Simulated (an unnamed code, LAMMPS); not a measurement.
## Relaxing free surface of ionic liquid triethylsulfonium formate with water, from a frame at 300 K (81 atoms)

How does free surface of ionic liquid triethylsulfonium formate with water, from a frame at 300 K (81 atoms) relax, and what do bonds, charges and levels look like afterwards?

Main program and level: unnamed code; Kohn-Sham DFT, RPBE+D4, PAW (set soft_2), plane waves.

**1. Set-up**

The cell holds 81 atoms: 21 C, 3 S, 50 H and 7 O. Cell: a = 8.480 Å, b = 8.480 Å, c = 21.223 Å, α = 90.0°, β = 90.0°, γ = 90.0°. 3 triethylsulfonium, 3 formate, 1 H2O placed at random, at 1.05 g/cm³, as a film with 10 Å of vacuum; overlaps pushed apart, then 10 ps at 350 K with MMFF94 bonds, angles, torsions, charges and radii (Halgren, J. Comput. Chem. 17, 490 (1996)) in harmonic and 12-6 forms; SPC/E water (Berendsen, Grigera and Straatsma, J. Phys. Chem. 91, 6269 (1987)); charges of ions scaled by 0.8. Snapshot after 30 ps at 300 K and fixed volume. Vacuum lies along c.

What the set-up can't give: The network of contacts between molecules at the start is that of the classical potential that made the cell. Sampling is at Γ alone, for a cell whose shortest periodic width is 8 Å.

**2. Single point at the start**

A single point comes first, to see the forces before anything moves.

The input, input.yaml:

```yaml
crystal:
  lattice:
    - [8.48017, 0.0, 0.0]
    - [0.0, 8.48017, 0.0]
    - [0.0, 0.0, 21.22254]
  atoms:
    - { symbol: C, position: [0.91769, 0.71705, 0.52535] }
    - { symbol: C, position: [0.90437, 0.87147, 0.49312] }
    - { symbol: S, position: [0.10027, 0.92839, 0.46122] }
    - { symbol: C, position: [0.10141, 0.80144, 0.39138] }
    [... 71 atom lines left out ...]
    - { symbol: C, position: [0.45985, 0.43646, 0.44198] }
    - { symbol: O, position: [0.31701, 0.47685, 0.43569] }
    - { symbol: H, position: [0.48448, 0.33952, 0.47506] }
    - { symbol: O, position: [0.01713, 0.7049, 0.68797] }
    - { symbol: H, position: [0.1334, 0.69512, 0.69478] }
    - { symbol: H, position: [0.97705, 0.60806, 0.66637] }
kpoints:
  mp_grid: { grid: [1, 1, 1] }
hamiltonian:
  xc: rpbe
  dispersion: d4
scf:
  occupations: { method: fermi_dirac, width: 0.05 }
output:
  forces: true
  populations: true
  dos:
    method: { smearing: { sigma: 0.1 } }
    de: 0.1
    projected: { site_lists: { C: [C], H: [H], O: [O], S: [S] } }
  eigenvalues: true
```

Command:

```sh
dft run input.yaml --threads 4 --pin off --max-ram 8192MiB --backend cpu --events-out ev --progress --plain --runs-dir out
```

Run time: 12 s. Hardware: 4 threads of AMD EPYC 7R43, shared host; peak memory 1.3 GiB.

Read from the output:

```
free energy                                      : -12808.7188 eV
free energy per atom                             : -158.1323 eV/atom
SCF cycles                                       : 10
r.m.s. force component                           : 1.001 eV/Å
longest force                                    : 4.944 eV/Å
Fermi energy                                     : -0.4354 eV
gap (highest filled to lowest empty level) : 1.619 eV
spilling of the projection                       : 0.01536
```

The r.m.s. force component of 1.0 eV/Å sets the starting point.

Neighbours are counted within 1.34 Å (H-C), 1.21 Å (H-O), 1.85 Å (C-C), 1.68 Å (C-O), 2.21 Å (C-S).

Length of the force by element and coordination:

| element | coordination | atoms | mean length of the force (eV/Å) | spread | least | most |
| --- | --- | --- | --- | --- | --- | --- |
| C | all | 21 | 2.22 | 0.924 | 0.798 | 4.94 |
| C | 3 | 3 | 1.43 | 0.544 | 0.798 | 2.13 |
| C | 4 | 18 | 2.35 | 0.909 | 1.13 | 4.94 |
| H | all | 50 | 1.22 | 0.681 | 0.229 | 3.70 |
| O | all | 7 | 0.842 | 0.216 | 0.558 | 1.07 |
| O | 1 | 6 | 0.804 | 0.210 | 0.558 | 1.07 |
| O | 2 | 1 | 1.07 | 0 | 1.07 | 1.07 |
| S | all | 3 | 2.47 | 0.592 | 1.68 | 3.11 |

**3. Relaxation**

The atoms are relaxed in the fixed cell, aiming at the force tolerance of the input.

input.yaml, the sections that differ from step 2:

```yaml
output:
  forces: true
relax:
  f_tol: 0.05
  max_steps: 200
# crystal, kpoints, hamiltonian, scf: as in step 2
```

Wall time 14 min (4 threads); peak memory 1.3 GiB; 51 min of CPU time.

The steps of the relaxation (22 of 133):

| step | energy less that of the first step (eV) | largest force component (eV/Å) |
| --- | --- | --- |
| 1 | 0.0000 | 4.9232 |
| 7 | -4.5160 | 0.3122 |
| 14 | -4.7369 | 0.3763 |
| 20 | -4.8740 | 0.9810 |
| 26 | -5.0175 | 0.2392 |
| 32 | -5.0359 | 0.9047 |
| 39 | -5.0965 | 0.1561 |
| 45 | -5.1198 | 0.1241 |
| 51 | -5.1796 | 0.0786 |
| 58 | -5.3019 | 0.2561 |
| 64 | -5.3592 | 0.2466 |
| 70 | -5.3952 | 0.1841 |
| 76 | -5.4195 | 0.1687 |
| 83 | -5.4460 | 0.0735 |
| 89 | -5.4814 | 0.3461 |
| 95 | -5.5782 | 0.0877 |
| 102 | -5.6213 | 0.4811 |
| 108 | -5.6455 | 0.4340 |
| 114 | -5.6742 | 0.4299 |
| 120 | -5.7461 | 0.1110 |
| 127 | -5.7626 | 0.5628 |
| 133 | -5.7811 | 0.0485 |

Relaxation steps 9, 12, 16, 32, 57, 63, 80, 81 and 7 more were tried and not accepted.

The atoms that moved most (Å):

| atom | dx | dy | dz | length |
| --- | --- | --- | --- | --- |
| H17 | 2.094 | 2.193 | 1.927 | 3.593 |
| H80 | -1.530 | -2.918 | 0.444 | 3.324 |
| H78 | -0.038 | 3.096 | -1.168 | 3.309 |
| H54 | -0.963 | -3.116 | -0.342 | 3.279 |
| H15 | 0.589 | 2.138 | 2.322 | 3.211 |
| H16 | 0.956 | 2.043 | 1.944 | 2.977 |
| O79 | -0.656 | -2.879 | -0.366 | 2.975 |
| H81 | -1.024 | -2.728 | -0.156 | 2.918 |

The relaxation changed the energy by -71.4 meV/atom, and atoms moved by 1.9 Å r.m.s., 3.6 Å at most.

**4. Local order after relaxation**

Bonds before and after, by the cutoffs listed below:

| pair | bonds before | bonds after | mean before (Å) | mean after (Å) | spread before (Å) | spread after (Å) |
| --- | --- | --- | --- | --- | --- | --- |
| H-C | 48 | 48 | 1.094 | 1.100 | 0.040 | 0.008 |
| H-O | 2 | 2 | 1.000 | 0.988 | 0.000 | 0.019 |
| C-C | 9 | 9 | 1.493 | 1.527 | 0.017 | 0.002 |
| C-O | 6 | 6 | 1.267 | 1.267 | 0.007 | 0.005 |
| C-S | 9 | 9 | 1.842 | 1.824 | 0.032 | 0.004 |

Normalised to the volume that the atoms fill. Pair distribution functions g(r), in bins of 0.2 Å:

| r (Å) | total | H-H | H-C | H-O | H-S | C-C | C-O |
| --- | --- | --- | --- | --- | --- | --- | --- |
| 0.90 | 0.12 | 0.00 | 0.00 | 1.11 | 0.00 | 0.00 | 0.00 |
| 1.10 | 4.70 | 0.00 | 14.37 | 1.00 | 0.00 | 0.00 | 0.00 |
| 1.30 | 0.42 | 0.00 | 0.00 | 0.00 | 0.00 | 0.00 | 9.30 |
| 1.50 | 0.48 | 0.12 | 0.00 | 0.00 | 0.00 | 6.50 | 0.00 |
| 1.70 | 1.15 | 2.92 | 0.00 | 0.38 | 0.00 | 0.00 | 0.00 |
| 1.90 | 0.47 | 0.45 | 0.00 | 0.00 | 0.00 | 0.00 | 0.00 |
| 2.10 | 1.16 | 0.00 | 2.87 | 2.25 | 0.00 | 0.00 | 0.00 |
| 2.30 | 0.91 | 0.44 | 0.50 | 1.41 | 7.90 | 0.00 | 0.00 |
| 2.50 | 1.17 | 2.62 | 0.06 | 1.48 | 0.00 | 0.00 | 0.00 |
| 2.70 | 0.64 | 0.57 | 0.57 | 0.89 | 0.00 | 0.00 | 0.00 |
| 2.90 | 0.99 | 0.57 | 1.29 | 0.73 | 3.38 | 1.86 | 0.00 |
| 3.10 | 0.99 | 1.29 | 0.85 | 0.90 | 2.12 | 0.00 | 0.75 |
| 3.30 | 0.73 | 0.79 | 0.71 | 0.39 | 0.00 | 1.06 | 2.09 |
| 3.50 | 0.90 | 0.78 | 0.80 | 1.62 | 0.20 | 0.41 | 3.08 |
| 3.70 | 0.94 | 0.84 | 0.85 | 1.00 | 1.77 | 1.57 | 1.07 |
| 3.90 | 1.05 | 1.09 | 1.00 | 1.20 | 0.00 | 1.00 | 2.00 |
| 4.10 | 0.99 | 1.04 | 1.10 | 1.20 | 0.14 | 0.90 | 0.90 |
| 4.30 | 1.02 | 0.82 | 1.27 | 1.20 | 0.27 | 1.38 | 0.67 |
| 4.50 | 1.06 | 1.11 | 1.06 | 1.09 | 0.36 | 1.15 | 1.36 |
| 4.70 | 0.96 | 0.82 | 1.01 | 0.96 | 0.55 | 2.29 | 0.69 |
| 4.90 | 1.03 | 1.10 | 1.04 | 0.97 | 0.81 | 0.77 | 1.05 |
| 5.10 | 0.97 | 1.02 | 1.09 | 0.85 | 0.86 | 0.71 | 0.68 |
| 5.30 | 0.88 | 0.79 | 0.99 | 0.93 | 1.15 | 0.71 | 0.81 |
| 5.50 | 0.97 | 1.02 | 0.97 | 0.73 | 1.06 | 0.73 | 1.17 |
| 5.70 | 0.77 | 0.67 | 0.91 | 0.65 | 0.92 | 1.03 | 0.55 |
| 5.90 | 0.77 | 0.93 | 0.61 | 0.85 | 0.78 | 0.77 | 0.65 |
| 6.10 | 0.84 | 0.83 | 0.81 | 0.82 | 0.99 | 0.81 | 0.81 |
| 6.30 | 0.85 | 0.81 | 0.78 | 0.96 | 0.93 | 0.89 | 0.89 |

Bonds by pair of elements; cutoffs follow the first minimum of g(r), held within bounds set by covalent radii, and pairs that aren't listed don't count as bonded:

| pair A-B | cutoff (Å) | bonds | mean length (Å) | spread (Å) | shortest (Å) | B about A | A about B |
| --- | --- | --- | --- | --- | --- | --- | --- |
| H-C | 1.34 | 48 | 1.1 | 0.008 | 1.09 | 0.96 | 2.29 |
| H-O | 1.21 | 2 | 0.988 | 0.019 | 0.968 | 0.04 | 0.286 |
| C-C | 1.85 | 9 | 1.53 | 0.002 | 1.52 | 0.857 | 0.857 |
| C-O | 1.68 | 6 | 1.27 | 0.005 | 1.26 | 0.286 | 0.857 |
| C-S | 2.21 | 9 | 1.82 | 0.004 | 1.82 | 0.429 | 3 |

How many atoms have how many bonded neighbours:

| element | mean | 1 | 2 | 3 | 4 |
| --- | --- | --- | --- | --- | --- |
| C | 3.86 | 0 | 0 | 3 | 18 |
| H | 1 | 50 | 0 | 0 | 0 |
| O | 1.14 | 6 | 1 | 0 | 0 |
| S | 3 | 0 | 0 | 3 | 0 |

Bond angles (no mean is given where the spread exceeds 20°):

| angle | count | mean (°) | spread (°) |
| --- | --- | --- | --- |
| C-C-H | 45 | 111 | 1.9 |
| H-C-H | 36 | 109 | 1.1 |
| H-C-S | 18 | 106 | 1.2 |
| C-C-S | 9 | 111 | 0.5 |
| C-S-C | 9 | 103 | 0.9 |

Bond length by coordination (bonds to H left out):

| element | coordination | atoms | mean bond length (Å) |
| --- | --- | --- | --- |
| C | 3 | 3 | 1.27 |
| C | 4 | 18 | 1.63 |
| O | 1 | 6 | 1.27 |

By these cutoffs 86 % of C atoms have 4, all H atoms have 1, 86 % of O atoms have 1 and all S atoms have 3 bonded neighbours. The C-C-H angle averages 111° with a spread of 1.9°.

**5. Single point at the relaxed geometry**

One more single point at the end of the walk gives the fuller output and checks the residual forces.

The input, input.yaml:

```yaml
crystal:
  lattice:
    - [8.48017, 0.0, 0.0]
    - [0.0, 8.48017, 0.0]
    - [0.0, 0.0, 21.22254]
  atoms:
    - { symbol: C, position: [0.88759, 0.79729, 0.44994] }
    - { symbol: C, position: [0.88894, 0.96987, 0.4298] }
    - { symbol: S, position: [0.06396, 0.07043, 0.45967] }
    - { symbol: C, position: [0.22282, 0.99001, 0.41158] }
    [... 71 atom lines left out ...]
    - { symbol: C, position: [0.40891, 0.59278, 0.42628] }
    - { symbol: O, position: [0.26638, 0.61142, 0.44207] }
    - { symbol: H, position: [0.47996, 0.70457, 0.42002] }
    - { symbol: O, position: [0.93981, 0.36543, 0.67074] }
    - { symbol: H, position: [0.95296, 0.35105, 0.7157] }
    - { symbol: H, position: [0.85631, 0.28635, 0.659] }
kpoints:
  mp_grid: { grid: [1, 1, 1] }
hamiltonian:
  xc: rpbe
  dispersion: d4
scf:
  occupations: { method: fermi_dirac, width: 0.05 }
output:
  forces: true
  populations: true
  dos:
    method: { smearing: { sigma: 0.1 } }
    de: 0.1
    projected: { site_lists: { C: [C], H: [H], O: [O], S: [S] } }
  eigenvalues: true
  write_density: true
  write_potential: true
  volumetric_format: npy
```

Elapsed: 11 s, on 4 threads; peak memory 1.3 GiB; 39 s of CPU time.

The program notes that the exchange-correlation potential is rough where the density is thin.

Numbers from this run:

```
free energy                                      : -12814.4998 eV
free energy per atom                             : -158.2037 eV/atom
SCF cycles                                       : 9
r.m.s. force component                           : 0.00883 eV/Å
longest force                                    : 0.06718 eV/Å
Fermi energy                                     : -0.3352 eV
gap (highest filled to lowest empty level) : 3.771 eV
potential in mid-vacuum, over the Fermi level    : 2.952 eV
potential 4.5 Å over the upper face              : 2.959 eV
potential 4.5 Å under the lower face             : 2.942 eV
spilling of the projection                       : 0.01478
```

Löwdin charges by element and coordination (they lack the spilled electrons, 0.035 e an atom on average):

| element | coordination | atoms | mean charge (e) | spread | least | most |
| --- | --- | --- | --- | --- | --- | --- |
| C | all | 21 | -0.277 | 0.287 | -0.453 | 0.425 |
| C | 3 | 3 | 0.417 | 0.0065 | 0.409 | 0.425 |
| C | 4 | 18 | -0.392 | 0.0515 | -0.453 | -0.328 |
| H | all | 50 | 0.208 | 0.0515 | 0.0606 | 0.400 |
| O | all | 7 | -0.572 | 0.0768 | -0.758 | -0.520 |
| O | 1 | 6 | -0.541 | 0.0128 | -0.562 | -0.520 |
| O | 2 | 1 | -0.758 | 0 | -0.758 | -0.758 |
| S | all | 3 | 0.759 | 0.0049 | 0.752 | 0.764 |

Density of states as counts of states in windows of 1 eV (from the Fermi level), total and the larger projections:

| from (eV) | to (eV) | total | C p | H s | O p | S p | C s |
| --- | --- | --- | --- | --- | --- | --- | --- |
| -14 | -13 | 1.2 | 0.2 | 0.4 | 0.0 | 0.1 | 0.5 |
| -13 | -12 | 10.8 | 1.9 | 3.5 | 0.0 | 0.8 | 4.4 |
| -12 | -11 | 6.0 | 1.6 | 1.7 | 0.0 | 0.3 | 1.4 |
| -11 | -10 | 2.3 | 0.6 | 0.5 | 0.4 | 0.0 | 0.4 |
| -10 | -9 | 11.0 | 4.7 | 2.4 | 1.5 | 0.8 | 0.8 |
| -9 | -8 | 22.1 | 13.2 | 5.2 | 0.9 | 2.0 | 0.3 |
| -8 | -7 | 12.5 | 6.2 | 2.4 | 2.6 | 0.2 | 0.1 |
| -7 | -6 | 37.5 | 20.5 | 8.4 | 5.8 | 1.1 | 0.1 |
| -6 | -5 | 26.5 | 12.8 | 7.2 | 3.9 | 1.8 | 0.0 |
| -5 | -4 | 6.1 | 1.5 | 1.1 | 0.2 | 2.9 | 0.0 |
| -4 | -3 | 2.0 | 0.0 | 0.0 | 1.9 | 0.0 | 0.0 |
| -3 | -2 | 14.5 | 0.3 | 0.8 | 13.2 | 0.0 | 0.1 |
| -2 | -1 | 3.5 | 0.1 | 0.4 | 2.9 | 0.0 | 0.0 |
| -1 | 1 | 0.0 | 0.0 | 0.0 | 0.0 | 0.0 | 0.0 |
| 1 | 2 | 4.7 | 1.1 | 0.4 | 0.0 | 1.4 | 0.6 |
| 2 | 3 | 12.6 | 2.9 | 1.4 | 0.4 | 2.8 | 1.1 |
| 3 | 4 | 25.5 | 5.8 | 4.4 | 1.9 | 0.9 | 1.6 |
| 4 | 5 | 22.7 | 2.6 | 5.0 | 0.3 | 0.3 | 1.5 |

Between -23 and -14 eV lie 38 more states.

The levels nearest the highest filled one (over half full), pooled over k-points and spins:

| level less the highest filled one (eV) | occupation |
| --- | --- |
| -0.303 | 2 |
| -0.263 | 2 |
| -0.231 | 2 |
| -0.0997 | 2 |
| -0.0628 | 2 |
| 0 | 2 |
| 3.77 | 0 |
| 3.91 | 0 |
| 3.94 | 0 |
| 3.97 | 0 |
| 4.07 | 0 |
| 4.14 | 0 |

Planar average of the electrostatic potential energy along the normal, with the Fermi level as zero, after a running mean with a triangular window 4 Å wide at its base:

| height (Å) | potential energy (eV) |
| --- | --- |
| 0.0 | 2.94 |
| 0.6 | 2.93 |
| 1.2 | 2.92 |
| 1.8 | 2.91 |
| 2.4 | 2.86 |
| 2.9 | 2.66 |
| 3.7 | 1.83 |
| 4.3 | 0.28 |
| 4.9 | -1.46 |
| 5.5 | -2.73 |
| 6.0 | -2.65 |
| 6.6 | -1.34 |
| 7.2 | -0.32 |
| 7.8 | -0.36 |
| 8.4 | -1.48 |
| 9.0 | -2.59 |
| 9.6 | -2.46 |
| 10.2 | -1.38 |
| 10.9 | -0.25 |
| 11.5 | -0.39 |
| 12.1 | -1.27 |
| 12.7 | -1.96 |
| 13.3 | -1.85 |
| 13.9 | -0.95 |
| 14.4 | 0.30 |
| 15.0 | 1.48 |
| 15.6 | 2.28 |
| 16.2 | 2.74 |
| 16.8 | 2.92 |
| 17.4 | 2.98 |
| 18.1 | 2.98 |
| 18.7 | 2.97 |
| 19.3 | 2.97 |
| 19.9 | 2.96 |
| 20.5 | 2.95 |
| 21.1 | 2.94 |

Mean Löwdin charges: C -0.28, H +0.21, O -0.57, S +0.76 e (they miss 1.5 % of the electrons, so they add up to more than the cell's charge). The potential stands 4.85 eV above the highest filled level over the upper face and 4.83 eV under the lower one, a reading of the ionisation potential at this level.

**6. Outcome**

| Quantity | Value |
| --- | --- |
| energy change in the relaxation | -71.37 meV/atom |
| r.m.s. displacement | 1.895 Å |
| largest displacement | 3.593 Å |
| free energy per atom | -158.2037 eV/atom |
| r.m.s. force component | 0.00883 eV/Å |
| gap (highest filled to lowest empty level) | 3.771 eV |
| potential in mid-vacuum, over the Fermi level | 2.952 eV |
| wall time of the 3 DFT runs | 15 min |

Relaxation lowers the energy by 71.4 meV/atom and moves atoms by 1.9 Å r.m.s.; the r.m.s. force component goes from 1.0 to 0.0088 eV/Å, and the gap from 1.62 to 3.77 eV. By the final cutoffs no bond was broken or made. From the first step to the last the energy fell by 5.781 eV, and the largest move was 3.59 Å (H17). The C-C bonds change most in mean length: from 1.493 Å (spread 0.017) to 1.527 Å (spread 0.002). By these cutoffs 86 % of C atoms have 4, all H atoms have 1, 86 % of O atoms have 1 and all S atoms have 3 bonded neighbours. Between filled and empty levels lie 3.77 eV (at Γ alone); a semilocal functional tends to put such gaps too low. The potential stands 4.85 eV above the highest filled level over the upper face and 4.83 eV under the lower one, a reading of the ionisation potential at this level.

What to keep in mind: The network of contacts between molecules at the start is that of the classical potential that made the cell; in DFT atoms moved by 1.9 Å r.m.s.

[Logs are printed without paths, hosts, clocks, repeated set-up lines and the standing remarks that a program may print on its own settings, such as how far it seeks lower states.]

[Hosts, paths, dates, database ids (printed as entryN), source tags and the programs' standing remarks are cut or masked in the printed files.]

[The MMFF94 radii named for the starting cell were scaled by 0.96; in molecules described by MMFF94, hydrogen bound to N, O or S took a small fixed 12-6 site in their place.]
